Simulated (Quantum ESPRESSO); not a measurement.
## CdS (Hawleyite): modes at Γ and the response to a field

Aim: the zone-centre modes of CdS (Hawleyite).

Main program and level: Quantum ESPRESSO 7.5; DFT LDA, scalar-relativistic, plane waves, GBRV ultrasoft pseudopotentials.

## 1. The starting structure

Symmetry: F-43m, No. 216, cubic system. The conventional cell has a = 5.833 Å, b = 5.833 Å, c = 5.833 Å, α = 90.00°, β = 90.00°, γ = 90.00°. Nearest to Cd lie 4 S at 2.53 Å. S has 4 Cd at 2.53 Å nearest. Farther neighbours and most contacts between anions are not listed.

## 2. A first look

A cheap run with smearing and empty bands tells whether the crystal has a gap, which decides between fixed occupations and smearing later on.

probe.in reads:

```
 &control
    calculation='scf',
    prefix='x',
    outdir='./tmp',
    pseudo_dir='./pseudo',
    tprnfor=.true.,
    tstress=.true.,
    verbosity='high',
 /
 &system
    ibrav=0,
    nat=2,
    ntyp=2,
    ecutwfc=50.0,
    ecutrho=400.0,
    occupations='smearing',
    smearing='gaussian',
    degauss=0.01,
 /
 &electrons
    conv_thr=1.0d-07,
    mixing_beta=0.7,
    electron_maxstep=100,
 /
ATOMIC_SPECIES
 Cd    112.4140  Cd.upf
 S      32.0600  S.upf
CELL_PARAMETERS angstrom
    -2.916500000    0.000000000    2.916500000
     0.000000000    2.916500000    2.916500000
    -2.916500000    2.916500000    0.000000000
ATOMIC_POSITIONS crystal
 Cd     0.000000000   0.000000000   0.000000000
 S      0.250000000   0.250000000   0.250000000
K_POINTS automatic
 6 6 6 0 0 0
```

Run with:

```
$ OMP_NUM_THREADS=1 mpirun -n 4 pw.x -nk 4 -in probe.in > probe.out
```

The program printed:

```text
[banners, grids, parts of the stress and lines that vanish by symmetry left out]
Program PWSCF v.7.5
     Message from routine setup:
     using ibrav=0 with symmetry is DISCOURAGED, use correct ibrav instead
[...]
kinetic-energy cutoff     =      50.0000  Ry
     charge density cutoff     =     400.0000  Ry
     scf convergence threshold =      1.0E-07
[...]
Exchange-correlation=  SLA  PZ   NOGX NOGC
                           (   1   1   0   0   0   0   0)
[...]
24 Sym. Ops. (no inversion) found
[...]
(     0          1          0      )
                  (     0          0          1      )
[...]
(  0.0000000  1.0000000  0.0000000 )
                  ( -0.0000000 -0.0000000  1.0000000 )
[...]
(     1          0         -1      )
                  (     0          0         -1      )
[...]
(  0.0000000  1.0000000  0.0000000 )
[...]
(    -1          0          1      )
                  (    -1          0          0      )
[...]
( -0.0000000 -0.0000000  1.0000000 )
                  (  0.0000000 -1.0000000 -0.0000000 )
[...]
number of k points=    16  Gaussian smearing, width (Ry)=  0.0100
[...]
End of self-consistent calculation
[...]
the Fermi energy is     5.7777 ev
!    total energy              =    -138.69755146 Ry
[...]
convergence has been achieved in   7 iterations
[...]
atom    1 type  1   force =    -0.00000000   -0.00000000   -0.00000000
     atom    2 type  2   force =     0.00000000   -0.00000000    0.00000000
[...]
Total force =     0.000000     Total SCF correction =     0.000000
[...]
total   stress  (Ry/bohr**3)                   (kbar)     P=      -24.64
[...]
XML data file, charge density, pseudopotentials, collected wavefunctions

   JOB DONE.
```

The job ended after 4.6 s (4 MPI ranks of Arm Neoverse V1, shared host; 18 s of CPU time).

This step gave:

- volume per atom: 24.81 Å³
- pressure: -2.464 GPa
- gap on the k-mesh: 0.8287 eV

A gap of 0.83 eV opens on this mesh, so the crystal is taken as an insulator; the start stands at -2.5 GPa.

## 3. Relaxing the cell and atoms

The relaxation runs at a cutoff a fifth above that of the response, since stress converges more slowly with the basis than frequencies do. Forces and stress are brought to rest with tight thresholds.

relax.in reads:

```
 &control
    calculation='vc-relax',
    prefix='x',
    outdir='./tmp',
    pseudo_dir='./pseudo',
    tprnfor=.true.,
    tstress=.true.,
    forc_conv_thr=2.0d-05,
    etot_conv_thr=1.0d-07,
    nstep=40,
 /
 &system
    ibrav=0,
    nat=2,
    ntyp=2,
    ecutwfc=60,
    ecutrho=480.0,
    occupations='fixed',
    nbnd=11,
 /
 &electrons
    conv_thr=1.0d-11,
    mixing_beta=0.7,
    electron_maxstep=100,
 /
 &ions
 /
 &cell
    press_conv_thr=0.2,
 /
ATOMIC_SPECIES
 Cd    112.4140  Cd.upf
 S      32.0600  S.upf
CELL_PARAMETERS angstrom
    -2.916500000    0.000000000    2.916500000
     0.000000000    2.916500000    2.916500000
    -2.916500000    2.916500000    0.000000000
ATOMIC_POSITIONS crystal
 Cd     0.000000000   0.000000000   0.000000000
 S      0.250000000   0.250000000   0.250000000
K_POINTS automatic
 8 8 8 0 0 0
```

Run with:

```
$ OMP_NUM_THREADS=1 mpirun -n 4 pw.x -nk 4 -in relax.in > relax.out
```

The program printed:

```text
[banners, grids, parts of the stress and lines that vanish by symmetry left out]
[banner, memory and clock lines left out]
Program PWSCF v.7.5

[...]
kinetic-energy cutoff     =      60.0000  Ry
     charge density cutoff     =     480.0000  Ry
     scf convergence threshold =      1.0E-11
[...]
energy convergence thresh.=      1.0E-07
     force convergence thresh. =      2.0E-05
     press convergence thresh. =      2.0E-01
     Exchange-correlation=  SLA  PZ   NOGX NOGC
                           (   1   1   0   0   0   0   0)
[...]
24 Sym. Ops. (no inversion) found
[...]
number of k points=    29
[...]
c_bands:  2 eigenvalues not converged
[...]
End of self-consistent calculation
[...]
highest occupied, lowest unoccupied level (ev):     5.3479    6.1799
!    total energy              =    -138.70184968 Ry
[...]
convergence has been achieved in  10 iterations
[...]
atom    1 type  1   force =    -0.00000000   -0.00000000    0.00000000
     atom    2 type  2   force =     0.00000000    0.00000000   -0.00000000
     Total force =     0.000000     Total SCF correction =     0.000000
[...]
total   stress  (Ry/bohr**3)                   (kbar)     P=      -27.88
[...]
number of bfgs steps    =   0
[...]
CELL_PARAMETERS (angstrom)
[...]
ATOMIC_POSITIONS (crystal)
Cd               0.0000000000       -0.0000000000       -0.0000000000
S                0.2500000000        0.2500000000        0.2500000000
[...]
New effective cutoffs (rho, wfc):  484.16   60.56
[...]
End of self-consistent calculation
[...]
highest occupied, lowest unoccupied level (ev):     5.5344    6.3956
!    total energy              =    -138.70260394 Ry
[...]
convergence has been achieved in   7 iterations
[...]
atom    1 type  1   force =    -0.00000000    0.00000000   -0.00000000
     atom    2 type  2   force =     0.00000000   -0.00000000    0.00000000
     Total force =     0.000000     Total SCF correction =     0.000000
[...]
total   stress  (Ry/bohr**3)                   (kbar)     P=      -19.14
[...]
number of bfgs steps    =   1
[...]
CELL_PARAMETERS (angstrom)
[...]
ATOMIC_POSITIONS (crystal)
Cd              -0.0000000000       -0.0000000000        0.0000000000
S                0.2500000000        0.2500000000        0.2500000000
[...]
New effective cutoffs (rho, wfc):  491.15   61.44
[...]
End of self-consistent calculation
[...]
highest occupied, lowest unoccupied level (ev):     5.8223    6.7270
!    total energy              =    -138.70317661 Ry
[...]
convergence has been achieved in  10 iterations
[...]
atom    1 type  1   force =     0.00000000   -0.00000000   -0.00000000
     atom    2 type  2   force =    -0.00000000    0.00000000    0.00000000
     Total force =     0.000000     Total SCF correction =     0.000000
[...]
total   stress  (Ry/bohr**3)                   (kbar)     P=       -4.71
[...]
number of bfgs steps    =   2
[...]
CELL_PARAMETERS (angstrom)
[...]
ATOMIC_POSITIONS (crystal)
[...]
New effective cutoffs (rho, wfc):  493.42   61.72
[...]
End of self-consistent calculation
[...]
highest occupied, lowest unoccupied level (ev):     5.9167    6.8352
!    total energy              =    -138.70321065 Ry
[...]
convergence has been achieved in   8 iterations
[...]
atom    1 type  1   force =     0.00000000    0.00000000    0.00000000
     atom    2 type  2   force =    -0.00000000    0.00000000    0.00000000
     Total force =     0.000000     Total SCF correction =     0.000000
[...]
total   stress  (Ry/bohr**3)                   (kbar)     P=        0.26
[...]
number of bfgs steps    =   3
[...]
CELL_PARAMETERS (angstrom)
[...]
ATOMIC_POSITIONS (crystal)
[...]
New effective cutoffs (rho, wfc):  493.31   61.71
[...]
End of self-consistent calculation
[...]
highest occupied, lowest unoccupied level (ev):     5.9118    6.8296
!    total energy              =    -138.70321074 Ry
[...]
convergence has been achieved in   5 iterations
[...]
atom    1 type  1   force =     0.00000000   -0.00000000    0.00000000
     atom    2 type  2   force =    -0.00000000   -0.00000000    0.00000000
     Total force =     0.000000     Total SCF correction =     0.000000
[...]
total   stress  (Ry/bohr**3)                   (kbar)     P=       -0.00
[...]
bfgs converged in   5 scf cycles and   4 bfgs steps
[...]
End of BFGS Geometry Optimization
     Final enthalpy           =    -138.7032107445 Ry
     File ./tmp/x.bfgs deleted, as requested
[...]
CELL_PARAMETERS (angstrom)
[...]
ATOMIC_POSITIONS (crystal)
Cd              -0.0000000000       -0.0000000000        0.0000000000
S                0.2500000000        0.2500000000        0.2500000000
[...]
Final scf calculation at the relaxed structure.
[...]
kinetic-energy cutoff     =      60.0000  Ry
     charge density cutoff     =     480.0000  Ry
     scf convergence threshold =      1.0E-13
[...]
press convergence thresh. =      2.0E-01
     Exchange-correlation=  SLA  PZ   NOGX NOGC
                           (   1   1   0   0   0   0   0)
[...]
24 Sym. Ops. (no inversion) found
[...]
number of k points=    29
[...]
c_bands:  1 eigenvalues not converged
     c_bands:  1 eigenvalues not converged
     c_bands:  1 eigenvalues not converged
[...]
End of self-consistent calculation
[...]
highest occupied, lowest unoccupied level (ev):     5.9119    6.8296
!    total energy              =    -138.70260554 Ry
[...]
convergence has been achieved in  22 iterations
[...]
atom    1 type  1   force =    -0.00000000   -0.00000000   -0.00000000
     atom    2 type  2   force =     0.00000000   -0.00000000    0.00000000
     Total force =     0.000000     Total SCF correction =     0.000000
[...]
total   stress  (Ry/bohr**3)                   (kbar)     P=       -1.00
[...]
XML data file, charge density, pseudopotentials, collected wavefunctions
```

Run time: 57 s. Hardware: 4 MPI ranks; 3.8 min of CPU time.

The steps of the relaxation:

| step | energy less that of the first step (eV) | largest force (eV/Å) | pressure (GPa) | volume (Å³) |
| --- | --- | --- | --- | --- |
| 1 | 0.0000 | 0.0000 | -2.79 | 49.62 |
| 2 | -0.0103 | 0.0000 | -1.91 | 48.91 |
| 3 | -0.0181 | 0.0000 | -0.47 | 47.87 |
| 4 | -0.0185 | 0.0000 | 0.03 | 47.54 |
| 5 | -0.0185 | 0.0000 | 0.00 | 47.56 |
| 6 | -0.0103 | 0.0000 | -0.10 | 47.56 |

| conventional cell, symmetrised | before | after | change |
| --- | --- | --- | --- |
| a (Å) | 5.833 | 5.751 | -1.4 % |
| b (Å) | 5.833 | 5.751 | -1.4 % |
| c (Å) | 5.833 | 5.751 | -1.4 % |
| volume (Å³/atom) | 24.81 | 23.78 | -4.1 % |

The relaxed structure:

```xyz
2
Lattice="-2.8756 0.0000 2.8756 0.0000 2.8756 2.8756 -2.8756 2.8756 0.0000" Properties=species:S:1:pos:R:3 pbc="T T T"
Cd    0.0000    0.0000    0.0000
S    -1.4378    1.4378    1.4378
```

The last row of the table of steps is pw.x's closing run on a basis chosen anew for the final cell, so its energy can jump.

This step gave:

- volume per atom: 23.78 Å³
- pressure: -0.1000 GPa
- gap on the k-mesh: 0.9177 eV

The volume changes by -4.1 % from the cell with which this run began.

## 4. Relaxation

A variable-cell run keeps the plane waves of its start, so its end shows a stress on a fresh basis; a second run from that cell removes it.

Edit relax.in of step 3 so:

```diff
@@ -34,5 +34,5 @@
 CELL_PARAMETERS angstrom
-    -2.916500000    0.000000000    2.916500000
-     0.000000000    2.916500000    2.916500000
-    -2.916500000    2.916500000    0.000000000
+    -2.875645246    0.000000000    2.875645246
+     0.000000000    2.875645246    2.875645246
+    -2.875645246    2.875645246    0.000000000
 ATOMIC_POSITIONS crystal
```

The program printed:

```text
[banners, grids, parts of the stress and lines that vanish by symmetry left out]
[banner, memory and clock lines left out]
Program PWSCF v.7.5

[...]
kinetic-energy cutoff     =      60.0000  Ry
     charge density cutoff     =     480.0000  Ry
     scf convergence threshold =      1.0E-11
[...]
energy convergence thresh.=      1.0E-07
     force convergence thresh. =      2.0E-05
     press convergence thresh. =      2.0E-01
     Exchange-correlation=  SLA  PZ   NOGX NOGC
                           (   1   1   0   0   0   0   0)
[...]
24 Sym. Ops. (no inversion) found
[...]
number of k points=    29
[...]
End of self-consistent calculation
[...]
highest occupied, lowest unoccupied level (ev):     5.9118    6.8296
!    total energy              =    -138.70260554 Ry
[...]
convergence has been achieved in  11 iterations
[...]
atom    1 type  1   force =     0.00000000    0.00000000    0.00000000
     atom    2 type  2   force =     0.00000000    0.00000000   -0.00000000
     Total force =     0.000000     Total SCF correction =     0.000000
[...]
total   stress  (Ry/bohr**3)                   (kbar)     P=       -1.01
[...]
number of bfgs steps    =   0
[...]
CELL_PARAMETERS (angstrom)
[...]
ATOMIC_POSITIONS (crystal)
Cd              -0.0000000000        0.0000000000       -0.0000000000
S                0.2500000000        0.2500000000        0.2500000000
[...]
New effective cutoffs (rho, wfc):  479.77   60.01
[...]
End of self-consistent calculation
[...]
highest occupied, lowest unoccupied level (ev):     5.9189    6.8376
!    total energy              =    -138.70260646 Ry
[...]
convergence has been achieved in   4 iterations
[...]
atom    1 type  1   force =     0.00000000    0.00000000   -0.00000000
     atom    2 type  2   force =    -0.00000000   -0.00000000   -0.00000000
     Total force =     0.000000     Total SCF correction =     0.000000
[...]
total   stress  (Ry/bohr**3)                   (kbar)     P=       -0.65
[...]
number of bfgs steps    =   1
[...]
CELL_PARAMETERS (angstrom)
[...]
ATOMIC_POSITIONS (crystal)
Cd              -0.0000000000       -0.0000000000        0.0000000000
S                0.2500000000        0.2500000000        0.2500000000
[...]
New effective cutoffs (rho, wfc):  480.02   60.04
[...]
End of self-consistent calculation
[...]
highest occupied, lowest unoccupied level (ev):     5.9295    6.8497
!    total energy              =    -138.70260705 Ry
[...]
convergence has been achieved in   7 iterations
[...]
atom    1 type  1   force =    -0.00000000    0.00000000   -0.00000000
     atom    2 type  2   force =     0.00000000   -0.00000000    0.00000000
     Total force =     0.000000     Total SCF correction =     0.000000
[...]
total   stress  (Ry/bohr**3)                   (kbar)     P=       -0.07
[...]
number of bfgs steps    =   2
[...]
CELL_PARAMETERS (angstrom)
[...]
ATOMIC_POSITIONS (crystal)
Cd              -0.0000000000       -0.0000000000        0.0000000000
S                0.2500000000        0.2500000000        0.2500000000
[...]
New effective cutoffs (rho, wfc):  480.05   60.05
[...]
End of self-consistent calculation
[...]
highest occupied, lowest unoccupied level (ev):     5.9308    6.8512
!    total energy              =    -138.70260706 Ry
[...]
convergence has been achieved in   5 iterations
[...]
atom    1 type  1   force =     0.00000000    0.00000000   -0.00000000
     atom    2 type  2   force =    -0.00000000   -0.00000000    0.00000000
     Total force =     0.000000     Total SCF correction =     0.000000
[...]
total   stress  (Ry/bohr**3)                   (kbar)     P=       -0.00
[...]
bfgs converged in   4 scf cycles and   3 bfgs steps
[...]
End of BFGS Geometry Optimization
     Final enthalpy           =    -138.7026070595 Ry
     File ./tmp/x.bfgs deleted, as requested
[...]
CELL_PARAMETERS (angstrom)
[...]
ATOMIC_POSITIONS (crystal)
Cd              -0.0000000000       -0.0000000000        0.0000000000
S                0.2500000000        0.2500000000        0.2500000000
[...]
Final scf calculation at the relaxed structure.
[...]
kinetic-energy cutoff     =      60.0000  Ry
     charge density cutoff     =     480.0000  Ry
     scf convergence threshold =      1.0E-13
[...]
press convergence thresh. =      2.0E-01
     Exchange-correlation=  SLA  PZ   NOGX NOGC
                           (   1   1   0   0   0   0   0)
[...]
24 Sym. Ops. (no inversion) found
[...]
number of k points=    29
[...]
c_bands:  1 eigenvalues not converged
     c_bands:  1 eigenvalues not converged
     c_bands:  1 eigenvalues not converged
[...]
End of self-consistent calculation
[...]
highest occupied, lowest unoccupied level (ev):     5.9308    6.8512
!    total energy              =    -138.70258552 Ry
[...]
convergence has been achieved in  19 iterations
[...]
atom    1 type  1   force =    -0.00000000    0.00000000    0.00000000
     atom    2 type  2   force =     0.00000000   -0.00000000   -0.00000000
     Total force =     0.000000     Total SCF correction =     0.000000
[...]
total   stress  (Ry/bohr**3)                   (kbar)     P=       -0.03
[...]
XML data file, charge density, pseudopotentials, collected wavefunctions
```

Elapsed: 44 s, on 4 MPI ranks; 2.9 min of CPU time.

Little changed from the start: no atom moved by 0.005 Å and no cell edge by 0.1 %.

The last row of the table of steps is pw.x's closing run on a basis chosen anew for the final cell, so its energy can jump.

Numbers from this step:

```yaml
volume_per_atom: 23.75 Å³
pressure: -0.003000 GPa
gap_on_the_k_mesh: 0.9204 eV
```

## 5. Ground state

The response is built on this ground state, so it is converged far tighter than an energy would need. With a gap, occupations are fixed, which also allows the response to an electric field.

scf.in reads:

```
 &control
    calculation='scf',
    prefix='x',
    outdir='./tmp',
    pseudo_dir='./pseudo',
    tprnfor=.true.,
    tstress=.true.,
 /
 &system
    ibrav=0,
    nat=2,
    ntyp=2,
    ecutwfc=50.0,
    ecutrho=400.0,
    occupations='fixed',
    nbnd=11,
 /
 &electrons
    conv_thr=1.0d-12,
    mixing_beta=0.7,
    electron_maxstep=100,
 /
ATOMIC_SPECIES
 Cd    112.4140  Cd.upf
 S      32.0600  S.upf
CELL_PARAMETERS angstrom
    -2.874320204    0.000000000    2.874320204
     0.000000000    2.874320204    2.874320204
    -2.874320204    2.874320204    0.000000000
ATOMIC_POSITIONS crystal
 Cd     0.000000000   0.000000000   0.000000000
 S      0.250000000   0.250000000   0.250000000
K_POINTS automatic
 8 8 8 0 0 0
```

Run with:

```
$ OMP_NUM_THREADS=1 mpirun -n 4 pw.x -nk 4 -in scf.in > scf.out
```

The program printed:

```text
[banners, grids, parts of the stress and lines that vanish by symmetry left out]
[banner, memory and clock lines left out]
Program PWSCF v.7.5

[...]
kinetic-energy cutoff     =      50.0000  Ry
     charge density cutoff     =     400.0000  Ry
     scf convergence threshold =      1.0E-12
[...]
Exchange-correlation=  SLA  PZ   NOGX NOGC
                           (   1   1   0   0   0   0   0)
[...]
24 Sym. Ops. (no inversion) found
[...]
number of k points=    29
[...]
c_bands:  1 eigenvalues not converged
[...]
End of self-consistent calculation
[...]
highest occupied, lowest unoccupied level (ev):     5.9312    6.8507
!    total energy              =    -138.69850011 Ry
[...]
convergence has been achieved in  13 iterations
[...]
atom    1 type  1   force =     0.00000000   -0.00000000   -0.00000000
     atom    2 type  2   force =     0.00000000    0.00000000    0.00000000
     Total force =     0.000000     Total SCF correction =     0.000000
[...]
total   stress  (Ry/bohr**3)                   (kbar)     P=        2.93
[...]
XML data file, charge density, pseudopotentials, collected wavefunctions
```

Elapsed: 9 s, on 4 MPI ranks; 36 s of CPU time.

This step gave:

| Item | Value |
| --- | --- |
| pressure | 0.2930 GPa |
| gap on the k-mesh | 0.9195 eV |

The cell stands at 0.29 GPa, close enough for stiff modes, while soft ones can move.

(Continued in part 2 of 2.)

[Host names and launcher messages were left out of these logs when they were recorded.]

[Logs are printed without paths, hosts, clocks, repeated set-up lines and the standing remarks that a program may print on its own settings, such as how far it seeks lower states.]

[Hosts, paths, dates, database ids (printed as entryN), source tags and the programs' standing remarks are cut or masked in the printed files.]
